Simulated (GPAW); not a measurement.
# Energy-loss spectra of ZrB2 at finite momentum

Aim: the loss function of ZrB2 against energy and momentum transfer, as electron energy-loss or inelastic X-ray scattering sees it.

Program: GPAW 26.7.0. Level of theory: DFT, PBE, plane-wave PAW (GPAW data sets), scalar-relativistic, RPA, finite momentum transfer. Results are calculated unless marked as measured.

## 1. The structure

Symmetry: P6/mmm, No. 191, hexagonal system. The conventional cell has a = 3.170 Å, b = 3.170 Å, c = 3.533 Å, α = 90.00°, β = 90.00°, γ = 120.00°. Nearest to Zr lie 12 B at 2.54 Å. Nearest to B lie 3 B at 1.83 Å and 6 Zr at 2.54 Å. Farther neighbours are not listed.

As a file:

```cif
data_structure
_symmetry_space_group_name_H-M 'P 1'
_symmetry_Int_Tables_number 1
_cell_length_a 3.1700
_cell_length_b 3.1700
_cell_length_c 3.5330
_cell_angle_alpha 90.000
_cell_angle_beta 90.000
_cell_angle_gamma 120.000
_cell_volume 30.75
loop_
_atom_site_label
_atom_site_type_symbol
_atom_site_fract_x
_atom_site_fract_y
_atom_site_fract_z
_atom_site_occupancy
Zr1 Zr 0.00000 0.00000 0.00000 1
B2 B 0.66667 0.33333 0.50000 1
B3 B 0.33333 0.66667 0.50000 1
```

## 2. Bands for the response

The response needs many more empty bands than the density does.

This step: DFT, PBE, plane-wave PAW (GPAW data sets), scalar-relativistic, bands at fixed density (GPAW 26.7.0).

nscf.py reads:

```python
from ase.dft.bandgap import bandgap
from gpaw import GPAW, FermiDirac

calc = GPAW('gs.gpw').fixed_density(kpts={'size': (18, 18, 12), 'gamma': True}, nbands=40, convergence={'bands': 34},
                                    occupations=FermiDirac(0.05), txt='nscf.txt')
print('gap (eV)', bandgap(calc, output=None)[0])
print('direct gap (eV)', bandgap(calc, direct=True, output=None)[0])
print('top band over the Fermi level (eV)', min(calc.get_eigenvalues(kpt=k)[33] for k in range(len(calc.get_ibz_k_points()))) - calc.get_fermi_level())
calc.write('full.gpw', mode='all')
```

On the command line:

```
OMP_NUM_THREADS=1 python nscf.py
```

Numbers of over 12 decimals in the logs are rounded to 6 here.

Output:

```text
Diagonalizing LCAO Hamiltonian
Converting LCAO to pw mode
convergence criteria:
- Maximum integral of absolute [eigenst]ate change: 4e-08 eV^2 / valence electron
maximum number of iterations: 150

SCF iterations
|iter     |      energy | eigst |  dens |
|iter:   1||             | +3.33 |       |
|iter:   2||             | +1.79 |       |
|iter:   3||             | +0.78 |       |
[...]
|iter:  12||             | -6.70 |       |
|iter:  13||             | -7.37 |       |
|iter:  14||             | -7.83c|       |
SCF steps: 14
  __  _  _
 | _ |_)|_||  |
 |__||  | ||/\| - 26.7.0

Versions:
  Python: 3.12.14
  ASE:    3.29.0
  Numpy:  2.5.5
  Scipy:  1.18.1
  Libxc:  7.0.0

Input parameters:
  mode=PW(ecut=500.0),
  convergence={'bands': 34},
  gpts=array([18, 18, 20]),
  kpts=MonkhorstPack(size=(18, 18, 12), gamma=True),
  maxiter=150,
  nbands=40,
  occupations=Occupations(name='fermi-dirac', width=0.05, fixmagmom=False),
  parallel={},
  xc=XC(name='PBE')

--- standard output ---
gap (eV) 0.0
direct gap (eV) 0.0
top band over the Fermi level (eV) 33.435503
```

The job ended after 3.7 min (1 thread of Arm Neoverse V1, shared host; peak memory 0.32 GiB).

## 3. Loss at finite momentum

At finite momentum transfer the loss function −Im 1/ε shows plasmons and single-particle transitions.

This step: DFT, PBE, plane-wave PAW (GPAW data sets), scalar-relativistic, RPA, finite momentum transfer (GPAW 26.7.0).

eels.py reads:

```python
import numpy as np
from gpaw.response.df import DielectricFunction

df = DielectricFunction('full.gpw', frequencies={'type': 'nonlinear', 'domega0': 0.03, 'omega2': 8},
                        ecut=50,
                        eta=0.15,
                        nbands=34,
                        txt='df.txt')
for i, q_c in enumerate([[0.0555555556, 0.0000000000, 0.0000000000], [0.1666666667, 0.0000000000, 0.0000000000], [0.2222222222, 0.0000000000, 0.0000000000], [0.2777777778, 0.0000000000, 0.0000000000], [0.3333333333, 0.0000000000, 0.0000000000], [0.4444444444, 0.0000000000, 0.0000000000]]):
    df.get_eels_spectrum(xc='RPA', q_c=np.array(q_c), filename=f'eels_{i}.csv')
```

On the command line:

```
OMP_NUM_THREADS=1 python eels.py
```

Output:

```text
Using integrator: PointIntegrator
NonLinearFrequencyDescriptor(from 0.000 to 88.070 eV, 529 points)
Nonperiodic BCs:  [False False False]
Using integrator: PointIntegrator
NonLinearFrequencyDescriptor(from 0.000 to 88.070 eV, 529 points)
Nonperiodic BCs:  [False False False]
Using integrator: PointIntegrator

Calculating chi0 body with:
    Ground state adapter containing:
    Number of spins: 1
    Number of kpoints: 3888
    Number of irreducible kpoints: 259
    Number of completely occupied states: 8
    Number of partially occupied states: 10

    Linear response parametrization:
    q_c: [0.0555555556, 0.0, 0.0]
    Number of frequency points: 529
    Planewave cutoff: 50.0
    Number of bands: 34
    Number of planewaves: 23
    Broadening (eta): 0.15

Integrating chi0 body.

Symmetries of q_c:
    Direct symmetries (Uq -> q): 4
    Indirect symmetries (TUq -> q): 0
In total 4 allowed symmetries.

1197 groups of equivalent kpoints. 69.212963% reduction.

Integral kind: spectral function
```

Elapsed: 4.7 min, on 1 thread; peak memory 0.25 GiB.

This step gave:

```
centre of weight of the strongest loss peak in the window : 22.23 eV
```

The momentum lies along (0.87, 0.50, 0.00); shown as far as the bands summed reach, 33 eV; sum at mesh points, not converged in k. Table of loss function −Im 1/ε(q,E) by energy loss; read off at these points:

| energy loss (eV) | q = 0.13 Å⁻¹ | q = 0.38 Å⁻¹ | q = 0.51 Å⁻¹ | q = 0.64 Å⁻¹ | q = 0.76 Å⁻¹ | q = 1.02 Å⁻¹ |
| --- | --- | --- | --- | --- | --- | --- |
| 0.0 | 0 | 0 | 0 | 0 | 0 | 0 |
| 1.0 | 0.0212 | 0.00662 | 0.00524 | 0.00556 | 0.00383 | 0.00284 |
| 2.0 | 0.0397 | 0.0234 | 0.0193 | 0.0167 | 0.0160 | 0.0155 |
| 3.0 | 0.0725 | 0.0508 | 0.0376 | 0.0316 | 0.0253 | 0.0243 |
| 4.0 | 0.0927 | 0.0817 | 0.0652 | 0.0561 | 0.0507 | 0.0431 |
| 5.0 | 0.113 | 0.110 | 0.103 | 0.0830 | 0.0761 | 0.0751 |
| 6.0 | 0.118 | 0.117 | 0.112 | 0.112 | 0.101 | 0.0818 |
| 7.0 | 0.125 | 0.135 | 0.129 | 0.124 | 0.117 | 0.105 |
| 8.0 | 0.137 | 0.152 | 0.154 | 0.166 | 0.163 | 0.164 |
| 9.0 | 0.131 | 0.152 | 0.170 | 0.183 | 0.185 | 0.187 |
| 10.0 | 0.135 | 0.163 | 0.170 | 0.185 | 0.223 | 0.220 |
| 11.0 | 0.155 | 0.168 | 0.181 | 0.200 | 0.203 | 0.234 |
| 12.0 | 0.189 | 0.213 | 0.223 | 0.219 | 0.235 | 0.245 |
| 13.0 | 0.225 | 0.216 | 0.229 | 0.262 | 0.273 | 0.283 |
| 14.0 | 0.247 | 0.252 | 0.266 | 0.255 | 0.277 | 0.317 |
| 15.0 | 0.308 | 0.331 | 0.335 | 0.333 | 0.321 | 0.339 |
| 16.0 | 0.424 | 0.447 | 0.427 | 0.438 | 0.421 | 0.370 |
| 17.0 | 0.565 | 0.520 | 0.552 | 0.539 | 0.529 | 0.444 |
| 18.0 | 0.789 | 0.738 | 0.702 | 0.656 | 0.582 | 0.520 |
| 19.0 | 1.01 | 1.06 | 0.949 | 0.818 | 0.764 | 0.633 |
| 20.0 | 1.82 | 1.40 | 1.28 | 1.17 | 0.999 | 0.745 |
| 21.0 | 2.50 | 1.99 | 1.78 | 1.44 | 1.18 | 0.946 |
| 22.0 | 3.10 | 2.77 | 2.48 | 2.21 | 1.85 | 1.27 |
| 22.3 | 3.33 | 2.93 | 2.56 | 2.30 | 2.05 | 1.39 |
| 23.0 | 3.14 | 3.09 | 2.86 | 2.54 | 2.30 | 1.65 |
| 23.3 | 2.83 | 2.92 | 2.76 | 2.68 | 2.33 | 1.79 |
| 24.0 | 2.00 | 2.16 | 2.32 | 2.26 | 2.10 | 1.66 |
| 25.0 | 1.05 | 1.18 | 1.32 | 1.40 | 1.50 | 1.30 |
| 26.0 | 0.663 | 0.739 | 0.845 | 0.980 | 1.11 | 1.11 |
| 27.0 | 0.606 | 0.662 | 0.754 | 0.823 | 0.883 | 0.907 |
| 28.0 | 0.609 | 0.662 | 0.721 | 0.754 | 0.817 | 0.856 |
| 29.0 | 0.585 | 0.632 | 0.678 | 0.735 | 0.814 | 0.938 |
| 30.0 | 0.551 | 0.568 | 0.602 | 0.643 | 0.705 | 0.860 |
| 31.0 | 0.505 | 0.530 | 0.536 | 0.565 | 0.614 | 0.731 |
| 32.0 | 0.501 | 0.515 | 0.526 | 0.542 | 0.565 | 0.615 |
| 33.0 | 0.555 | 0.600 | 0.620 | 0.649 | 0.667 | 0.686 |

The loss function −Im 1/ε(q,E) (q = 0.13 Å⁻¹) has its highest peak at 22.3 eV.

## 4. Summary of results

| Property | Result |
| --- | --- |
| centre of weight of the strongest loss peak in the window (loss at finite momentum, q = 0.13 per Å) | 22.2 eV |

At q = 0.13 Å⁻¹ the loss function has distinct maxima near 22.4 eV. Loss at finite momentum: the centre of weight of the main loss peak, taken over the points above half height, moves from 22.2 eV at q = 0.13 Å⁻¹ to 23.7 eV at 1.02 Å⁻¹. Heights and fine structure depend on the k-mesh and the broadening typed. The window ends at 33 eV, and stronger loss can lie above it. 

[Machine, clock and banner lines and Python warnings are left out of the logs.]

[Logs are printed without paths, hosts, clocks, repeated set-up lines and the standing remarks that a program may print on its own settings, such as how far it seeks lower states.]

[Hosts, paths, dates, database ids (printed as entryN), source tags and the programs' standing remarks are cut or masked in the printed files.]
